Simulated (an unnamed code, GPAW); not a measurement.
PtSeO sheet (P3m1):

```
Pt Se O
1.0
     3.50963    0.00000    0.00000
    -1.75481    3.03943    0.00000
     0.00000    0.00000   18.54275
Pt Se O
1 1 1
Cartesian
  0.0000 2.0263 9.0981
  0.0000 0.0000 10.3979
  1.7548 1.0131 8.1448
```

**Question.** How large are the leading components of χ(2) far below the gap, by density functional theory with RPBE, without spin-orbit coupling?

**Answer.** By program:

```json
{"component": "xxy", "GPAW, RPBE, without local fields, mesh 18×18×1 (nm·pm/V)": "74.4"}
{"component": "xxz", "GPAW, RPBE, without local fields, mesh 18×18×1 (nm·pm/V)": "155.9"}
{"component": "zxx", "GPAW, RPBE, without local fields, mesh 18×18×1 (nm·pm/V)": "51.7"}
{"component": "zzz", "GPAW, RPBE, without local fields, mesh 18×18×1 (nm·pm/V)": "44.3"}
```

Sizes are given without sign. The space group P3m1 has no centre of inversion. Far below the gap xxz and zxx should agree (Kleinman symmetry); where they don't, the sum isn't converged. A semilocal gap that is too small makes χ(2) too large.

Note: cells built here by substitution need not match a known phase.

Wall times in the study that this comes from, which may hold more runs than are used here (RPBE, PtSeO, 3 atoms), all on 1 thread of Arm Neoverse V1, shared host:

| program | run | k-mesh | cutoff | wall time |
| --- | --- | --- | --- | --- |
| unnamed code | cell relaxation | 8×8×1 | 420 eV | 48 s |

Each time is that of one step. Some steps read the files of earlier runs, which need not all be listed here.

[Logs are printed without paths, hosts, clocks, repeated set-up lines and the standing remarks that a program may print on its own settings, such as how far it seeks lower states.]
